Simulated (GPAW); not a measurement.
## Near-edge structure at the O K edge of HgO (P3_121)

Aim: the near-edge shape at the O K edge of HgO (P3_121), and what the core hole does to it.

Program: GPAW 26.7.0. Level of theory: X-ray absorption from dipole matrix elements to empty bands, plane-wave PAW LDA, without spin-orbit coupling. Results are calculated unless marked as measured.

### Step 1. The structure

It takes space group P3_121 (No. 152, trigonal). The conventional cell has a = 3.615 Å, b = 3.615 Å, c = 8.835 Å, α = 90.00°, β = 90.00°, γ = 120.00°. Nearest to Hg lie 2 O at 2.06 Å. O has 2 Hg at 2.06 Å nearest. Farther neighbours and most contacts between anions are not listed.

Coordinates:

```cif
data_structure
_symmetry_space_group_name_H-M 'P 1'
_symmetry_Int_Tables_number 1
_cell_length_a 3.6150
_cell_length_b 3.6150
_cell_length_c 8.8354
_cell_angle_alpha 90.000
_cell_angle_beta 90.000
_cell_angle_gamma 120.000
_cell_volume 99.99
loop_
_atom_site_label
_atom_site_type_symbol
_atom_site_fract_x
_atom_site_fract_y
_atom_site_fract_z
_atom_site_occupancy
Hg1 Hg 0.75973 0.00000 0.83333 1
Hg2 Hg 0.00000 0.75973 0.16667 1
Hg3 Hg 0.24027 0.24027 0.50000 1
O4 O 0.45939 0.00000 0.33333 1
O5 O 0.00000 0.45939 0.66667 1
O6 O 0.54061 0.54061 0.00000 1
```

### Step 2. The field without a hole

A plain self-consistent run shows whether there is a gap, which decides the set-up of the core-hole run.

scf.py reads:

```python
import numpy as np
from ase import Atoms
from ase.parallel import parprint, paropen
from gpaw import GPAW, PW, FermiDirac, Mixer, MixerDif, setup_paths
from gpaw.test import gen
setup_paths.insert(0, '.')
gen('O', name='nch1s', xcname='LDA', corehole=(1, 0, 0), write_xml=True)
from gpaw.mpi import world
world.barrier()

atoms = Atoms('Hg3O3',
    cell=[[3.61498626, 0, 0],
     [-1.80749313, 3.13066994, 0],
     [0, 0, 8.83536763]],
    scaled_positions=[[0.7597277, 0, 0.83333333],
     [0, 0.7597277, 0.16666667],
     [0.2402723, 0.2402723, 0.5],
     [0.45939356, 0, 0.33333333],
     [0, 0.45939356, 0.66666667],
     [0.54060644, 0.54060644, 0]],
    pbc=True)
atoms.calc = calc = GPAW(legacy_gpaw=True, mode=PW(500), xc='LDA', setups={3: 'nch1s'},
    kpts={'size': (8, 8, 3), 'gamma': True}, occupations=FermiDirac(0.05),
    charge=0, mixer=Mixer(0.1, 5, 50), maxiter=150,
    convergence={'density': 0.0001}, txt='scf.txt')
energy = atoms.get_potential_energy() + calc.get_reference_energy()
ef = calc.get_fermi_level()
out = dict(energy=energy, fermi=ef, forces=atoms.get_forces().tolist())
parprint(f'all-electron energy {energy:.4f} eV, Fermi level {ef:.4f} eV')
ev = np.array([[calc.get_eigenvalues(k, s) for k in range(len(calc.get_ibz_k_points()))] for s in range(calc.get_number_of_spins())])
out['homo'], out['lumo'], out['counts'] = ev[ev < ef].max(), ev[ev > ef].min(), sorted(set((ev < ef).sum((0, 2)).tolist()))
out['filled'] = (ev[:, 0] < ef).sum(1).tolist()
import json
with paropen('out.json', 'w') as f:
    json.dump(out, f)
```

Command:

```sh
$ OMP_NUM_THREADS=1 mpirun -n 4 gpaw python scf.py
```

Numbers of over 12 decimals in the logs are rounded to 6 here.

The program printed:

```text
Input parameters:
  convergence: {density: 0.0001}
  kpts: {gamma: True,
         size: (8, 8, 3)}
  maxiter: 150
  mixer: {backend: pulay,
          beta: 0.1,
          method: separate,
          nmaxold: 5,
          weight: 50}
  mode: {ecut: 500.0,
         name: pw}
  occupations: {fixmagmom: False,
                name: fermi-dirac,
                width: 0.05}
  setups: {3: nch1s}

Initialize ...

[... PAW data sets ...]

Reference energy: -1604678.607443  # eV

Spin-paired calculation

[... convergence settings ...]
Symmetries present (total): 1
  [... symmetry matrices ...]

192 k-points: 8 x 8 x 3 Monkhorst-Pack grid + [1/16,1/16,0.000000]
98 k-points in the irreducible part of the Brillouin zone
       k-points in crystal coordinates                weights
   0:     0.00000000    0.00000000    0.00000000          1/192
   1:     0.00000000    0.00000000    0.33333333          2/192
   2:     0.00000000    0.12500000   -0.33333333          2/192
   3:     0.00000000    0.12500000    0.00000000          2/192
   4:     0.00000000    0.12500000    0.33333333          2/192
   5:     0.00000000    0.25000000   -0.33333333          2/192
   6:     0.00000000    0.25000000    0.00000000          2/192
   7:     0.00000000    0.25000000    0.33333333          2/192
   8:     0.00000000    0.37500000   -0.33333333          2/192
   9:     0.00000000    0.37500000    0.00000000          2/192
          ...
  97:     0.50000000    0.50000000    0.33333333          2/192

Wave functions: Plane wave expansion
  Cutoff energy: 500.000 eV
  Number of coefficients (min, max): 2520, 2577
  Pulay-stress correction: 0.000000 eV/Ang^3 (de/decut=0.000000)
  Using FFTW library
  Wavefunction extrapolation:
    Improved wavefunction reuse through dual PAW basis

Occupation numbers: Fermi-Dirac:
  width: 0.0500  # eV

Eigensolver
   Davidson(niter=2)

Densities:
  Coarse grid: 20*20*48 grid
  Fine grid: 40*40*96 grid
  Total Charge: 0.000000

Density mixing:
  Method: separate
  Backend: pulay
  Linear mixing parameter: 0.1
  old densities: 5
  Width of damping distribution: 1.1
  Damping of long wavelength oscillations: 50

[... Hamiltonian set-up ...]
Number of atoms: 6
Number of atomic orbitals: 48
Number of bands in calculation: 48
Number of valence electrons: 72
Bands to converge: occupied

... initialized

Initializing position-dependent things.

Density initialized from atomic densities
Creating initial wave functions:
  48 bands from LCAO basis set

                 Hg
         O

            Hg

         Hg    O

              O

Atomic positions and initial magnetic moments

Positions:
   0 Hg     2.746405    0.000000    7.362806    ( 0.0000,  0.0000,  0.0000)
   1 Hg    -1.373203    2.378457    1.472561    ( 0.0000,  0.0000,  0.0000)
   2 Hg     0.434291    0.752213    4.417684    ( 0.0000,  0.0000,  0.0000)
   3 O      1.660701    0.000000    2.945123    ( 0.0000,  0.0000,  0.0000)
   4 O     -0.830351    1.438210    5.890245    ( 0.0000,  0.0000,  0.0000)
   5 O      0.977142    1.692460    0.000000    ( 0.0000,  0.0000,  0.0000)

Unit cell:
           periodic     x           y           z      points  spacing
  1. axis:    yes    3.614986    0.000000    0.000000    20     0.1565
  2. axis:    yes   -1.807493    3.130670    0.000000    20     0.1565
  3. axis:    yes    0.000000    0.000000    8.835368    48     0.1841

  Lengths:   3.614986   3.614986   8.835368
  Angles:   90.000000  90.000000 120.000000

Effective grid spacing dv^(1/3) = 0.1733

iter:   1   -28.338356
iter:   2   -25.693526   -1.29  -1.14
iter:   3   -23.853629   -1.25  -1.26
iter:   4   -23.816002   -2.19  -1.56
iter:   5   -23.742017   -2.50  -1.82
iter:   6   -23.741980   -2.92  -2.42
iter:   7   -23.734891c  -3.37  -2.53
iter:   8   -23.733878c  -4.30  -2.90
iter:   9   -23.733236c  -4.71  -3.12
iter:  10   -23.733185c  -5.84  -3.46
iter:  11   -23.733201c  -6.48  -3.59
iter:  12   -23.733189c  -6.70  -3.63
iter:  13   -23.733172c  -6.44  -3.76
iter:  14   -23.733168c  -7.37  -3.99
iter:  15   -23.733165c  -7.24  -4.14c
iter:  16   -23.733164c  -8.47c -4.48c

Converged after 16 iterations.

Dipole moment: (0.000001, -0.000000, -0.000000) |e|*Ang

Energy contributions relative to reference atoms: (reference = -1604678.607443)

Kinetic:        +76.242345
Potential:      -61.762606
External:        +0.000000
XC:             -31.335987
Entropy (-ST):   -0.000001
Local:           -6.876916
SIC:             +0.000000
--------------------------
Free energy:    -23.733165
Extrapolated:   -23.733164

Showing only first 2 kpts
 Kpt  Band  Eigenvalues  Occupancy
  0    34      3.79193    2.00000
  0    35      3.79194    2.00000
  0    36      5.17032    0.00002
  0    37      7.26075    0.00000

  1    34      3.61924    2.00000
  1    35      3.89138    2.00000
  1    36      5.45618    0.00000
  1    37      6.28542    0.00000

Fermi level: 4.59057

Gap: 1.227 eV
Transition (v -> c):
  (s=0, k=5, n=35, [0.00, 0.25, -0.33]) -> (s=0, k=0, n=36, [0.00, 0.00, 0.00])
Direct/indirect transitions are different
Direct gap: 1.378 eV
Transition at: (s=0, k=0, n=35, [0.00, 0.00, 0.00])

Forces in eV/Ang:
  0 Hg    0.00443    0.00000   -0.00001
  1 Hg   -0.00221    0.00383    0.00001
  2 Hg   -0.00221   -0.00383   -0.00000
  3 O    -0.44686   -0.00002   -0.00001
  4 O     0.22341   -0.38701    0.00003
  5 O     0.22345    0.38704   -0.00002
Scalar-relativistic atomic LDA calculation for O (Oxygen, Z=8)
Core hole in 1s state (1s occupation: 2.0)
300 radial gridpoints.
|------------------------------------------------|
|------------------------------------------------|
[... the atom generator's iteration count ...]

Energy contributions:
-------------------------
Kinetic:      +74.266897
XC:            -7.772280
Potential:   -141.018865
-------------------------
Total:        -74.524248

state      eigenvalue         ekin         rmax
-----------------------------------------------
1s^2.0 :   -18.772897    28.821965        0.130
2s^2.0 :    -0.872866     3.204810        0.874
2p^4.0 :    -0.337925     2.553337        0.813
-----------------------------------------------
(units: Bohr and Hartree)

Generating PAW setup
Kinetic energy of the core from tauc = 57.689706
Cutoffs:
rc(s)=1.300
rc(p)=1.130
rc(d)=1.170
rc(vbar)=1.300
rc(comp)=1.260
rc(nct)=1.300

Kinetic energy of the core states: 57.643930
Charge: 0.0
Core electrons: 2.0
Valence electrons: 6.0
Pseudo-core charge: 0.000776
Shape function alpha=6.299
Pseudo-electron charge 5.666261
state    eigenvalue         norm
--------------------------------
2s(2) :    -0.872866     1.079797
*s    :     0.127134
2p(4) :    -0.337925     0.876472
*p    :     0.662075
*d    :     0.000000
--------------------------------

Diagonalizing with gridspacing h=0.050

state   all-electron     PAW
-------------------------------
2s:      -0.872866    -0.873954
2p:      -0.337925    -0.341740
*d:                    0.050276
*f:                    0.077289
-------------------------------
all-electron energy -1604702.3406 eV, Fermi level 4.5906 eV
```

Run time: 63 s. Hardware: 4 MPI ranks of Arm Neoverse V1, shared host; peak memory 0.27 GiB.

The mesh shows a gap of 1.23 eV, so the hole is first treated in a charged cell, without the excited electron.

### Step 3. Spectrum without a core hole, O atom 4

This cheap baseline ignores the attraction of the hole: it shows the absorber's empty states as they are in the ground state. The data set with a hole of occupation 0 only carries the core orbital.

The absorber has 2 Hg at 2.06 Å (bent, 107°, site symmetry 2).

xas.py reads:

```python
import numpy as np
from ase import Atoms
from ase.parallel import parprint, paropen
from gpaw import GPAW, PW, FermiDirac, Mixer, MixerDif, setup_paths
from gpaw.test import gen
setup_paths.insert(0, '.')
gen('O', name='nch1s', xcname='LDA', corehole=(1, 0, 0), write_xml=True)
from gpaw.mpi import world
world.barrier()

atoms = Atoms('Hg3O3',
    cell=[[3.61498626, 0, 0],
     [-1.80749313, 3.13066994, 0],
     [0, 0, 8.83536763]],
    scaled_positions=[[0.7597277, 0, 0.83333333],
     [0, 0.7597277, 0.16666667],
     [0.2402723, 0.2402723, 0.5],
     [0.45939356, 0, 0.33333333],
     [0, 0.45939356, 0.66666667],
     [0.54060644, 0.54060644, 0]],
    pbc=True)
atoms.calc = calc = GPAW(legacy_gpaw=True, mode=PW(500), xc='LDA', setups={3: 'nch1s'},
    kpts={'size': (8, 8, 3), 'gamma': True}, occupations=FermiDirac(0.02),
    charge=0, mixer=Mixer(0.1, 5, 50), maxiter=150,
    convergence={'density': 0.0001}, txt='scf.txt')
energy = atoms.get_potential_energy() + calc.get_reference_energy()
ef = calc.get_fermi_level()
out = dict(energy=energy, fermi=ef, forces=atoms.get_forces().tolist())
parprint(f'all-electron energy {energy:.4f} eV, Fermi level {ef:.4f} eV')
ev = np.array([[calc.get_eigenvalues(k, s) for k in range(len(calc.get_ibz_k_points()))] for s in range(calc.get_number_of_spins())])
out['homo'], out['lumo'], out['counts'] = ev[ev < ef].max(), ev[ev > ef].min(), sorted(set((ev < ef).sum((0, 2)).tolist()))
out['filled'] = (ev[:, 0] < ef).sum(1).tolist()

from ase.units import Ha
from gpaw.xas import dipole_matrix_elements
nb = int(calc.get_number_of_electrons() / 2) + 63
top, nb = nb, nb + 8 + nb // 12
nscf = calc.fixed_density(kpts={'size': (6, 6, 3), 'gamma': True}, nbands=nb,
    convergence={'bands': top, 'eigenstates': 1e-5}, maxiter=60, txt='nscf.txt')
cell = atoms.cell.array
ops = [cell.T @ U.T @ np.linalg.inv(cell.T) for U in nscf.wfs.kd.symmetry.op_scc]
filled = [36]  # bands filled in the ground state, by spin
E = np.arange(-25, 34, 0.1)
fwhm = np.interp(E, [4, 25], [0.9, 3.5])
Y, X, zero, highest = 0, 0, 1e9, 1e9
for spin in range(nscf.get_number_of_spins()):
    wfs = nscf.wfs
    A = dipole_matrix_elements(wfs.setups[3])
    eps = np.zeros((wfs.kd.nibzkpts, nb))
    d = np.zeros((3, A.shape[1], wfs.kd.nibzkpts, nb), complex)
    for kpt in wfs.kpt_u:
        if kpt.s == spin and 3 in kpt.P_ani:
            eps[kpt.k] = kpt.eps_n * Ha
            d[:, :, kpt.k] = (kpt.weight * wfs.nspins / 2) ** 0.5 * np.inner(A, kpt.P_ani[3])
    world.sum(eps)
    world.sum(d)
    T = np.einsum('amkn,bmkn->abkn', d, d.conj()).real
    T = sum(np.einsum('ai,ijkn,bj->abkn', R, T, R) for R in ops) / len(ops)
    empty = np.ones_like(eps, bool) & (np.arange(nb) >= filled[spin])
    zero, highest = min(zero, eps[empty].min()), min(highest, eps[:, top - 1].min())
    lines = [(eps, T, empty)] if spin == 0 else lines + [(eps, T, empty)]
for eps, T, empty in lines:
    f = np.einsum('aakn->akn', T).reshape(3, -1)
    x = eps.ravel() - zero
    w = np.interp(x, E, fwhm) / 2.35482
    g = np.exp(-0.5 * ((E[:, None] - x) / w) ** 2) / (w * (2 * np.pi) ** 0.5)
    Y = Y + (f * empty.ravel()) @ g.T
    X = X + (f * ~empty.ravel()) @ g.T
out.update(E=E.round(2).tolist(), xas=Y.tolist(), xes=X.tolist(), zero=zero, valid=highest - zero, nk=len(eps), nb=nb)
for i in range(0, len(E), 10):
    parprint(f'{E[i]:7.2f}', *(f'{v:10.3e}' for v in Y[:, i]))
import json
with paropen('out.json', 'w') as f:
    json.dump(out, f)
```

Command:

```sh
$ OMP_NUM_THREADS=1 mpirun -n 4 gpaw python xas.py
```

The program printed:

```text
Input parameters:
  convergence: {density: 0.0001}
  kpts: {gamma: True,
         size: (8, 8, 3)}
  maxiter: 150
  mixer: {backend: pulay,
          beta: 0.1,
          method: separate,
          nmaxold: 5,
          weight: 50}
  mode: {ecut: 500.0,
         name: pw}
  occupations: {fixmagmom: False,
                name: fermi-dirac,
                width: 0.02}
  setups: {3: nch1s}

Initialize ...

[...]
*p    :     0.662075
*d    :     0.000000
--------------------------------

Diagonalizing with gridspacing h=0.050

state   all-electron     PAW
-------------------------------
2s:      -0.872866    -0.873954
2p:      -0.337925    -0.341740
*d:                    0.050276
*f:                    0.077289
-------------------------------
all-electron energy -1604702.3406 eV, Fermi level 4.4355 eV
[...]
32.00  4.431e-05  4.862e-05  5.435e-05
  33.00  4.338e-05  4.645e-05  6.113e-05
[key lines of the parts left out:]
Converged after 16 iterations.
Dipole moment: (0.000001, -0.000000, -0.000000) |e|*Ang
Free energy:    -23.733165
Fermi level: 4.43550
```

Wall time 2.1 min (4 MPI ranks); peak memory 0.43 GiB; 8.3 min of CPU time.

The O K spectrum, O atom 4, no core hole (energy from the lowest empty level; intensity scaled to a mean of 1 over the first 20 eV; polarised curves are means over the symmetry-equivalent atoms):

```
E (eV)  isotropic  ε ⊥ c  ε ∥ c
  -2.0       0.00   0.00   0.00
  -1.5       0.00   0.00   0.00
  -1.0       0.00   0.00   0.00
  -0.5       0.06   0.08   0.01
   0.0       0.31   0.41   0.11
   0.5       0.61   0.74   0.34
   1.0       0.97   1.09   0.71
   1.5       1.41   1.44   1.34
   2.0       1.92   1.89   1.99
   2.5       2.50   2.40   2.71
   3.0       2.71   2.27   3.59
   3.5       2.58   1.78   4.16
   4.0       2.03   1.70   2.69
   4.5       1.74   1.70   1.84
   5.0       1.71   1.80   1.53
   5.5       1.71   1.78   1.57
   6.0       1.75   1.69   1.88
   6.5       1.48   1.38   1.68
   7.0       1.07   0.99   1.23
   7.5       0.77   0.73   0.85
   8.0       0.59   0.58   0.62
   8.5       0.56   0.57   0.53
   9.0       0.60   0.63   0.53
   9.5       0.58   0.61   0.52
  10.0       0.49   0.47   0.51
  10.5       0.45   0.37   0.61
  11.0       0.51   0.37   0.79
  11.5       0.58   0.40   0.92
  12.0       0.59   0.43   0.91
  12.5       0.56   0.44   0.81
  13.0       0.53   0.44   0.71
  13.5       0.53   0.46   0.67
  14.0       0.54   0.48   0.65
  14.5       0.54   0.50   0.61
  15.0       0.53   0.52   0.57
  15.5       0.54   0.54   0.53
  16.0       0.55   0.57   0.52
  16.5       0.58   0.61   0.51
  17.0       0.61   0.66   0.51
  17.5       0.66   0.73   0.52
  18.0       0.71   0.79   0.55
  18.5       0.77   0.86   0.59
  19.0       0.83   0.93   0.63
  19.5       0.90   1.01   0.68
  20.0       0.98   1.09   0.75
  20.5       1.07   1.19   0.82
  21.0       1.16   1.29   0.91
  21.5       1.24   1.36   0.99
  22.0       1.27   1.38   1.05
  22.5       1.25   1.34   1.07
  23.0       1.17   1.23   1.04
  23.5       1.04   1.08   0.97
  24.0       0.91   0.92   0.87
  24.5       0.78   0.78   0.77
  25.0       0.67   0.67   0.68
  25.5       0.59   0.58   0.62
  26.0       0.54   0.52   0.58
  26.5       0.51   0.48   0.57
  27.0       0.50   0.46   0.57
  27.5       0.49   0.44   0.58
  28.0       0.49   0.44   0.58
  28.5       0.49   0.45   0.58
  29.0       0.50   0.46   0.58
  29.5       0.51   0.48   0.57
  30.0       0.51   0.49   0.56
  30.5       0.52   0.51   0.55
  31.0       0.53   0.52   0.56
  31.5       0.54   0.52   0.57
  32.0       0.54   0.51   0.60
```

Main maxima below 24 eV (height): 3.1 eV (2.71), 5.9 eV (1.76), 11.9 eV (0.59) and 22.1 eV (1.27). A K edge sees empty p states on the absorber.

The same matrix elements for filled bands give the O K emission of O atom 4 (ground-state approximation; energy from the lowest empty level, largest value 1):

```
E (eV)  emission
-24.00      0.00
-23.25      0.00
-22.50      0.00
-21.75      0.00
-21.00      0.00
-20.25      0.00
-19.50      0.00
-18.75      0.00
-18.00      0.01
-17.25      0.00
-16.50      0.00
-15.75      0.00
-15.00      0.00
-14.25      0.00
-13.50      0.00
-12.75      0.00
-12.00      0.00
-11.25      0.00
-10.50      0.00
 -9.75      0.00
 -9.00      0.06
 -8.25      0.23
 -7.50      0.28
 -6.75      0.18
 -6.00      0.06
 -5.25      0.09
 -4.50      0.41
 -3.75      0.55
 -3.00      0.84
 -2.25      0.93
 -1.50      0.80
 -0.75      0.10
  0.00      0.00
  0.75      0.00
  1.50      0.00
  2.25      0.00
  3.00      0.00
```

Emission maxima: -7.6 eV (0.29) and -2.0 eV (1.00).

### Step 4. Reference energy of the supercell

The photon energy needs a difference of total energies, so the cell and mesh of the coming hole run are first run without a hole.

Edit scf.py of step 2 so:

```diff
@@ -10,15 +10,33 @@
 
-atoms = Atoms('Hg3O3',
-    cell=[[3.61498626, 0, 0],
-     [-1.80749313, 3.13066994, 0],
+atoms = Atoms('Hg12O12',
+    cell=[[7.22997252, 0, 0],
+     [3.61498626, 6.26133987, 0],
      [0, 0, 8.83536763]],
-    scaled_positions=[[0.7597277, 0, 0.83333333],
-     [0, 0.7597277, 0.16666667],
-     [0.2402723, 0.2402723, 0.5],
-     [0.45939356, 0, 0.33333333],
-     [0, 0.45939356, 0.66666667],
-     [0.54060644, 0.54060644, 0]],
+    scaled_positions=[[0.37986385, 0, 0.83333333],
+     [0.87986385, 0, 0.83333333],
+     [0.37986385, 0.5, 0.83333333],
+     [0.87986385, 0.5, 0.83333333],
+     [0.62013615, 0.37986385, 0.16666667],
+     [0.12013615, 0.37986385, 0.16666667],
+     [0.62013615, 0.87986385, 0.16666667],
+     [0.12013615, 0.87986385, 0.16666667],
+     [0, 0.12013615, 0.5],
+     [0.5, 0.12013615, 0.5],
+     [0, 0.62013615, 0.5],
+     [0.5, 0.62013615, 0.5],
+     [0.22969678, 0, 0.33333333],
+     [0.72969678, 0, 0.33333333],
+     [0.22969678, 0.5, 0.33333333],
+     [0.72969678, 0.5, 0.33333333],
+     [0.77030322, 0.22969678, 0.66666667],
+     [0.27030322, 0.22969678, 0.66666667],
+     [0.77030322, 0.72969678, 0.66666667],
+     [0.27030322, 0.72969678, 0.66666667],
+     [0, 0.27030322, 0],
+     [0.5, 0.27030322, 0],
+     [0, 0.77030322, 0],
+     [0.5, 0.77030322, 0]],
     pbc=True)
-atoms.calc = calc = GPAW(legacy_gpaw=True, mode=PW(500), xc='LDA', setups={3: 'nch1s'},
-    kpts={'size': (8, 8, 3), 'gamma': True}, occupations=FermiDirac(0.05),
+atoms.calc = calc = GPAW(legacy_gpaw=True, mode=PW(500), xc='LDA', setups={12: 'nch1s'},
+    kpts={'size': (3, 3, 2), 'gamma': True}, occupations=FermiDirac(0.02),
     charge=0, mixer=Mixer(0.1, 5, 50), maxiter=150,
```

Command:

```sh
$ OMP_NUM_THREADS=1 mpirun -n 4 gpaw python scf.py
```

The program printed:

```text
Input parameters:
  convergence: {density: 0.0001}
  kpts: {gamma: True,
         size: (3, 3, 2)}
  maxiter: 150
  mixer: {backend: pulay,
          beta: 0.1,
          method: separate,
          nmaxold: 5,
          weight: 50}
  mode: {ecut: 500.0,
         name: pw}
  occupations: {fixmagmom: False,
                name: fermi-dirac,
                width: 0.02}
  setups: {12: nch1s}

Initialize ...

[...]
2s(2) :    -0.872866     1.079797
*s    :     0.127134
2p(4) :    -0.337925     0.876472
*p    :     0.662075
*d    :     0.000000
--------------------------------

Diagonalizing with gridspacing h=0.050

state   all-electron     PAW
-------------------------------
2s:      -0.872866    -0.873954
2p:      -0.337925    -0.341740
*d:                    0.050276
*f:                    0.077289
-------------------------------
all-electron energy -6418809.3545 eV, Fermi level 4.5146 eV
[key lines of the parts left out:]
Converged after 15 iterations.
Dipole moment: (0.000009, -0.000006, 0.000069) |e|*Ang
Free energy:    -94.924682
Fermi level: 4.51457
```

Wall time 3.7 min (4 MPI ranks); peak memory 0.45 GiB.

Reference energy: -6418809.355 eV with the cores included.

(Part 1 of 2 ends here.)

[Banner, clock and machine lines of the logs are left out without a mark of their own.]

[Logs are printed without paths, hosts, clocks, repeated set-up lines and the standing remarks that a program may print on its own settings, such as how far it seeks lower states.]

[Hosts, paths, dates, database ids (printed as entryN), source tags and the programs' standing remarks are cut or masked in the printed files.]

[Lists of maxima count a maximum above −3 eV only where it reaches 4 % of the highest in the window and stands out from its surroundings by 2 % of it (1.5 % where it reaches 55 %); shoulders and weaker maxima are passed over, and of the rest the first, up to two pre-edge ones and the few strongest are named.]
